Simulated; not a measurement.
# From PBE to G0W0: MoS2 (2H monolayer)

Aim: the quasiparticle gap of MoS2 (2H monolayer), starting from PBE.

Calculated with an electronic-structure code; PBE, then G0W0 on it, plane waves, PAW.

**What was measured.**

- Gap 2.75 eV: quasiparticle (electronic) gap from STS, without graphene; scanning tunnelling spectroscopy; 77 K; monolayer (“Slow cooling and efficient extraction of C-exciton hot carriers in MoS2 monolayer”, 2017, pmc:5227064).

- Gap 2.44 eV: quasiparticle gap onset from absorbance critical point analysis; optical absorbance, critical point analysis; 300 K; monolayer (exfoliated monolayer on SiO2/Si) on SiO2 (“Impact of intrinsic and extrinsic imperfections on the electronic and optical properties of MoS2”, 2019, arxiv:1905.01242).

- Gap 1.9 eV: optical gap from PL peak energy, single layer; micro-photoluminescence, 532 nm excitation; monolayer (exfoliated pristine flake suspended over etched square in Si3N4) (“Ultraviolet-Ozone Treatment: An Effective Method for Fine-Tuning Optical and Electrical Properties of Suspended and Substrate-Supported MoS2”, 2023, pmc:10708269).

- Gap 2.35 eV: quasiparticle gap from STS; scanning tunneling spectroscopy; monolayer (exfoliated monolayer on few-layer hBN, back gate 50 V) on hBN (“Impact of intrinsic and extrinsic imperfections on the electronic and optical properties of MoS2”, 2019, arxiv:1905.01242).

- Gap 1.84 eV: optical gap from PL; photoluminescence, 514 nm excitation; 300 K; monolayer (“Poly(4-styrenesulfonate)-induced sulfur vacancy self-healing strategy for monolayer MoS2 homojunction photodiode”, 2017, pmc:5489680).

This is a selection; 32 further reports are not listed.

Report form: the programs' logs are mostly left out.

## Step 1: Set-up

The cell holds 3 atoms: 1 Mo and 2 S. Cell: a = 3.185 Å, b = 3.185 Å, c = 33.500 Å, α = 90.0°, β = 90.0°, γ = 120.0°. Vacuum lies along c.

The start is a generated structure, not a measured one. At the settings of the band run the largest force is still 0.10 eV/Å. The default PAW set here is soft_2. Its files were made with PBE. The Coulomb interaction is cut off across the vacuum.

## Step 2: Relaxation

Gaps follow bond lengths, so the structure is brought to rest first.

This step: DFT, PBE with D3(BJ) dispersion, plane waves, PAW.

The input, input.yaml:

```yaml
crystal:
  lattice:
    - [3.185, 0.0, 0.0]
    - [-1.5925, 2.7582909111, 0.0]
    - [0.0, 0.0, 33.5]
  atoms:
    - { symbol: Mo, position: [0.3333333333, 0.6666666667, 0.5] }
    - { symbol: S, position: [0.6666666667, 0.3333333333, 0.5468656717] }
    - { symbol: S, position: [0.6666666667, 0.3333333333, 0.4531343283] }
  periodic: [true, true, false]
kpoints:
  mp_grid: { grid: [9, 9, 1] }
hamiltonian:
  xc: pbe
  dispersion: d3bj
scf:
  occupations: { method: fermi_dirac, width: 0.02 }
relax:
  f_tol: 0.01
  max_steps: 100
  cell: {}
output:
  write_density: true
  write_potential: true
  elf: true
  volumetric_format: npy
```

The run is started by

```sh
$ dft run input.yaml --threads 3 --pin off --max-ram 64512MiB --backend cuda --events-out ev --progress --plain --runs-dir out --devices 1 --max-vram 24GiB  # rebuilt from the run's record
```

Elapsed: 8.1 s, on 1 × NVIDIA H100 80GB HBM3 (shared by 3 runs) with 3 threads of AMD EPYC 7R13 (Zen 3), shared host; peak memory 1 GiB.

The steps of the relaxation:

| step | energy less that of the first step (eV) | largest force component (eV/Å) | volume (Å³) |
| --- | --- | --- | --- |
| 1 | 0.0000 | 0.2381 | 294.30 |
| 2 | -0.0118 | 0.0073 | 287.93 |
| 3 | -0.0119 | 0.0150 | 288.72 |
| 4 | -0.0119 | 0.0011 | 288.60 |
| 5* | -0.0118 | 0.0010 | 288.60 |

Relaxation steps marked * repeat the geometry before them on a plane-wave basis chosen anew for their cell, so energy and pressure can jump there.

Forces are held to the 12 operations that the run works with; a distortion that breaks them can't arise in this run.

| cell as run | before | after | change |
| --- | --- | --- | --- |
| a (Å) | 3.185 | 3.154 | -1.0 % |
| b (Å) | 3.185 | 3.154 | -1.0 % |

The relaxed structure:

```cif
data_structure
_symmetry_space_group_name_H-M 'P 1'
_symmetry_Int_Tables_number 1
_cell_length_a 3.1540
_cell_length_b 3.1540
_cell_length_c 33.5000
_cell_angle_alpha 90.000
_cell_angle_beta 90.000
_cell_angle_gamma 120.000
_cell_volume 288.60
loop_
_atom_site_label
_atom_site_type_symbol
_atom_site_fract_x
_atom_site_fract_y
_atom_site_fract_z
_atom_site_occupancy
Mo1 Mo 0.33333 0.66667 0.50000 1
S2 S 0.66667 0.33333 0.54679 1
S3 S 0.66667 0.33333 0.45321 1
```

## Step 3: Bands along the symmetry lines

Levels along a band path, at the cheap level, show where the edges lie and whether the meshes to come will hold them.

This step: DFT, PBE, plane waves, PAW.

The cell differs from the one that the last finished run ended in (c 33.500 → 29.500 Å).

The input, input.yaml:

```yaml
crystal:
  lattice:
    - [3.1539843535, 0.0, 0.0]
    - [-1.5769921768, 2.7314305733, 0.0]
    - [0.0, 0.0, 29.5]
  atoms:
    - { symbol: Mo, position: [0.3333333333, 0.6666666667, 0.5] }
    - { symbol: S, position: [0.6666666667, 0.3333333333, 0.5531363812] }
    - { symbol: S, position: [0.6666666667, 0.3333333333, 0.4468636188] }
  periodic: [true, true, false]
kpoints:
  mp_grid: { grid: [9, 9, 1] }
  band_path:
    path:
      - [0, 0, 0]
      - [0.5, 0, 0]
      - [0.3333333333333, 0.3333333333333, 0]
      - [0, 0, 0]
    npoints: 6
hamiltonian:
  xc: pbe
scf:
  occupations: { method: fermi_dirac, width: 0.02 }
  n_extra_bands: 5
output:
  eigenvalues: true
  forces: true
  stress: true
  write_density: true
  write_potential: true
  elf: true
  volumetric_format: npy
```

Wall time 4.9 s (1 × NVIDIA H100 80GB HBM3 (shared by 3 runs) with 3 threads); peak memory 1 GiB.

This step gave:

- filled bands: 13
- gap: 1.777 eV
- valence top at: K
- conduction bottom at: K
- least direct gap: 1.777 eV
- cell height: 29.5 Å
- thickness between outer atoms: 3.135 Å
- ionisation potential (top face): 5.920 eV
- electron affinity (top face): 4.143 eV

The gap is direct, at (0.333, 0.333, 0.000).

Electronic bands along the path, in eV, zero at the top of the highest nominally filled band:

| point | band 10 | band 11 | band 12 | band 13 | band 14 | band 15 | band 16 | band 17 |
| --- | --- | --- | --- | --- | --- | --- | --- | --- |
| Γ | -1.85 | -1.45 | -1.45 | -0.08 | 2.84 | 2.84 | 3.08 | 3.08 |
| halfway | -2.46 | -1.72 | -1.35 | -0.76 | 2.17 | 2.41 | 2.96 | 3.86 |
| M | -3.15 | -1.93 | -0.90 | -0.64 | 2.35 | 2.85 | 3.91 | 4.38 |
| halfway | -3.16 | -2.35 | -1.93 | -0.30 | 2.23 | 3.13 | 3.51 | 4.47 |
| K | -3.55 | -2.92 | -2.20 | 0.00 | 1.78 | 3.04 | 3.62 | 5.00 |
| halfway | -3.22 | -1.94 | -1.05 | -0.80 | 1.93 | 2.54 | 2.73 | 4.25 |
| Γ | -1.85 | -1.45 | -1.45 | -0.08 | 2.84 | 2.84 | 3.08 | 3.08 |

ELF in the ca plane at fractional y = 0.333, with atoms of S within 0.2 Å of it. It is the smooth field of the valence electrons, not physical close to the nuclei.

Values, 5 rows by 16 columns, each cell a mean:
```
0.00 0.00 0.00 0.00 0.02 0.34 0.83 0.75 0.44 0.46 0.75 0.82 0.32 0.02 0.00 0.00
0.00 0.00 0.00 0.00 0.04 0.52 0.91 0.31 0.49 0.51 0.32 0.91 0.51 0.04 0.00 0.00
0.00 0.00 0.00 0.00 0.02 0.34 0.82 0.73 0.44 0.46 0.73 0.82 0.33 0.02 0.00 0.00
0.00 0.00 0.00 0.00 0.00 0.04 0.26 0.43 0.26 0.26 0.43 0.25 0.04 0.00 0.00 0.00
0.00 0.00 0.00 0.00 0.00 0.03 0.24 0.41 0.25 0.25 0.41 0.23 0.03 0.00 0.00 0.00
```
Columns run along c (16.0 Å, from fractional 0.20 to 0.74 of the cell), rows up along a (3.2 Å). Atoms in or near the plane, at fractional coordinates: S at (0.55, 0.67), S at (0.45, 0.67).

Valence density in the ca plane at fractional y = 0.333, with atoms of S within 0.2 Å of it. It is the smooth field of the valence electrons, not physical close to the nuclei.

Ten even steps from '0' (0.0 e/Å³) to '9' (1.2 e/Å³), each cell a mean:
```
00000000000000000136775323467742000000000000
00000000000000000279797322598894100000000000
00000000000000000387277322683495100000000000
00000000000000000269897322588884100000000000
00000000000000000135664333456641000000000000
00000000000000000011223465322210000000000000
00000000000000000001112486321100000000000000
00000000000000000012233354333210000000000000
```
Columns run along c (16.0 Å, from fractional 0.20 to 0.74 of the cell), rows up along a (3.2 Å). Atoms in or near the plane, at fractional coordinates: S at (0.55, 0.67), S at (0.45, 0.67).

## Step 4: One-shot GW

G0W0 replaces the xc potential by the self-energy, built once from these orbitals. Only a window of levels is corrected, while the sums run over the empty bands that the input names.

This step: G0W0 on PBE, plane waves, PAW.

input.yaml, the sections that differ from step 3:

```yaml
kpoints:
  mp_grid: { grid: [9, 9, 1] }
scf:
  occupations: { method: fixed }
  convergence: { dr2_threshold: 1.0e-10 }
gw:
  n_empty_bands: 412
  ecut_chi: 80.0
  qp_bands: [v2, c2]
  qp_kpoints: band_edges
  screening: { model: contour_deformation }
# crystal, hamiltonian: as in step 3
# output: removed
```

Run time: 31 s. Hardware: 1 × NVIDIA H100 80GB HBM3 (shared by 3 runs) with 3 threads; peak memory 2 GiB; 55 s of CPU time.

This step gave:

```yaml
bands_summed: 425
plane_waves_in_the_screening_matrix: 391
q_points_in_the_mesh: 81
g0w0_gap_on_the_mesh: 2.532 eV
k_of_the_valence_top: 0.3333, 0.3333, 0
k_of_the_conduction_bottom: 0.3333, 0.3333, 0
starting_gap_on_the_mesh: 1.777 eV
z_at_the_valence_top: 0.7226
z_at_the_conduction_bottom: 0.7193
least_direct_g0w0_gap_on_the_computed_points: 2.532 eV
```

The gap on the mesh goes from 1.78 eV to 2.53 eV, a correction of +0.76 eV. Between the two edge states, bare exchange in place of the xc potential would open the gap by 4.77 eV, and correlation takes back 4.01 eV.

Limits: finite bands, cutoff and mesh; coarse mesh for a sheet; no spin-orbit coupling. v1 is the top filled band, c1 the lowest empty one. Levels before and after the correction, in eV, zero at the valence-band top of each column:

|  | conduction bottom | valence top |
| --- | --- | --- |
| Kohn-Sham | 1.78 | 0.00 |
| G0W0 | 2.53 | 0.00 |

|  | level | occupation | energy (eV) |
| --- | --- | --- | --- |
| Kohn-Sham | (0.333 0.333 0) v2 | 2 | -2.199 |
| Kohn-Sham | (0.333 0.333 0) v1 | 2 | 0.000 |
| Kohn-Sham | (0.333 0.333 0) c1 | 0 | 1.777 |
| Kohn-Sham | (0.333 0.333 0) c2 | 0 | 3.036 |
| G0W0 | (0.333 0.333 0) v2 | 2 | -2.515 |
| G0W0 | (0.333 0.333 0) v1 | 2 | 0.000 |
| G0W0 | (0.333 0.333 0) c1 | 0 | 2.532 |
| G0W0 | (0.333 0.333 0) c2 | 0 | 3.784 |

The parts of the quasiparticle energy at the two band edges (eV; QP = start + Σx + Σc − Vxc):

| run | edge | start | Σx | Σc | Vxc | Z | QP |
| --- | --- | --- | --- | --- | --- | --- | --- |
| G0W0 | valence top | -5.92 | -19.26 | 0.40 | -18.86 | 0.72 | -5.91 |
| G0W0 | conduction bottom | -4.14 | -16.21 | -3.61 | -20.58 | 0.72 | -3.38 |

## Step 5: Spin-orbit coupling

Spin-orbit coupling can split or shift the edges; a non-collinear run measures by how much.

This step: DFT, PBE with spin-orbit coupling, plane waves, PAW.

input.yaml, the sections that differ from step 4:

```yaml
kpoints:
  mp_grid: { grid: [9, 9, 1] }
  band_path:
    path: [[0.0, 0.0, 0.0], [0.5, 0.0, 0.0], [0.3333333333, 0.3333333333, 0.0]]
    npoints: 1
scf:
  occupations: { method: fixed }
  n_extra_bands: 10
magnetization:
  noncollinear: true
  spin_orbit: true
output:
  eigenvalues: true
  forces: true
  stress: true
# crystal, hamiltonian: as in step 4
# gw: removed
```

Run time: 7.9 s. Hardware: 1 × NVIDIA H100 80GB HBM3 (shared by 3 runs) with 3 threads; peak memory 1 GiB; 13 s of CPU time.

Numbers from this step:

| Item | Value |
| --- | --- |
| gap | 1.699 eV |
| valence top at | K |
| conduction bottom at | K |
| least direct gap | 1.699 eV |
| cell height | 29.5 Å |
| thickness between outer atoms | 3.135 Å |
| ionisation potential (top face) | 5.845 eV |
| electron affinity (top face) | 4.146 eV |

The gap stands −0.08 eV against PBE.

With spin-orbit coupling the PBE gap goes from 1.777 eV to 1.699 eV, a change of −0.078 eV, read at the same corners and edge points and on the mesh. Added to the G0W0 gap, 2.532 eV, it gives 2.454 eV.

## Step 6: Summary of results

```yaml
pbe_gap: 1.78 eV, direct
g0w0_gap_on_the_mesh: 2.53 eV, from k = (0.333, 0.333, 0.000) to k = (0.333, 0.333, 0.000)
with_the_spin_orbit_change: 2.45 eV
gw_settings: 9×9×1 mesh, 412 empty bands, screening to 80 eV
known_limits: not at the basis limit; coarse mesh for a sheet
```

What this shows: G0W0 changes the gap by +0.76 eV, from 1.78 eV to 2.53 eV on the mesh: the valence edge shifts by +0.01 eV and the conduction edge by +0.76 eV on the run's own scale; in a sheet such absolute shifts are far from their band limit. Z is 0.72 and 0.72 at the edges, as usual for well-defined quasiparticles. The GW step took 31 s, about 6.4 times the 4.9 s of the PBE step. Bands and cutoff are finite, so the gap is not at the basis limit. The miss can reach some tenths of an eV and take either sign; the mesh is an error of its own. Against experiment, by G0W0@PBE with the spin-orbit change: the gap of 2.45 eV lies −0.30 eV from the measured 2.75 eV (electronic, 77 K, 2017); the gap of 2.45 eV lies +0.01 eV from the measured 2.44 eV (electronic, 300 K, on SiO2, 2019); the direct gap of 2.45 eV lies +0.55 eV from the measured 1.9 eV (exciton, suspended, 2023); the gap of 2.45 eV lies +0.10 eV from the measured 2.35 eV (electronic, on hBN, 2019); the direct gap of 2.45 eV lies +0.61 eV from the measured 1.84 eV (exciton, 300 K, 2017). An exciton line or allowed optical edge lies below the quasiparticle gap by the binding energy; a forbidden edge can push the onset above it. The computed sheet is free-standing; a substrate or cover screens it further and lowers both gap and binding, while the exciton line moves little. The calculation has static nuclei and no excitons; a measured gap holds zero-point and thermal motion, which mostly lowers it. The mesh in the plane is coarse for a sheet; gap and any exciton binding can still move on denser ones.

[Paths, hosts, dates, memory and timing lines, banners, echoed tables and standing remarks are left out of the program output.]

[Logs are printed without paths, hosts, clocks, repeated set-up lines and the standing remarks that a program may print on its own settings, such as how far it seeks lower states.]

[Runs of the session that timed out or met a known fault of the program may be left out.]

[Cells called generated may have been cut or substituted from an entry of the Crystallography Open Database or the Materials Project.]

[Hosts, paths, dates, database ids (printed as entryN), source tags and the programs' standing remarks are cut or masked in the printed files.]
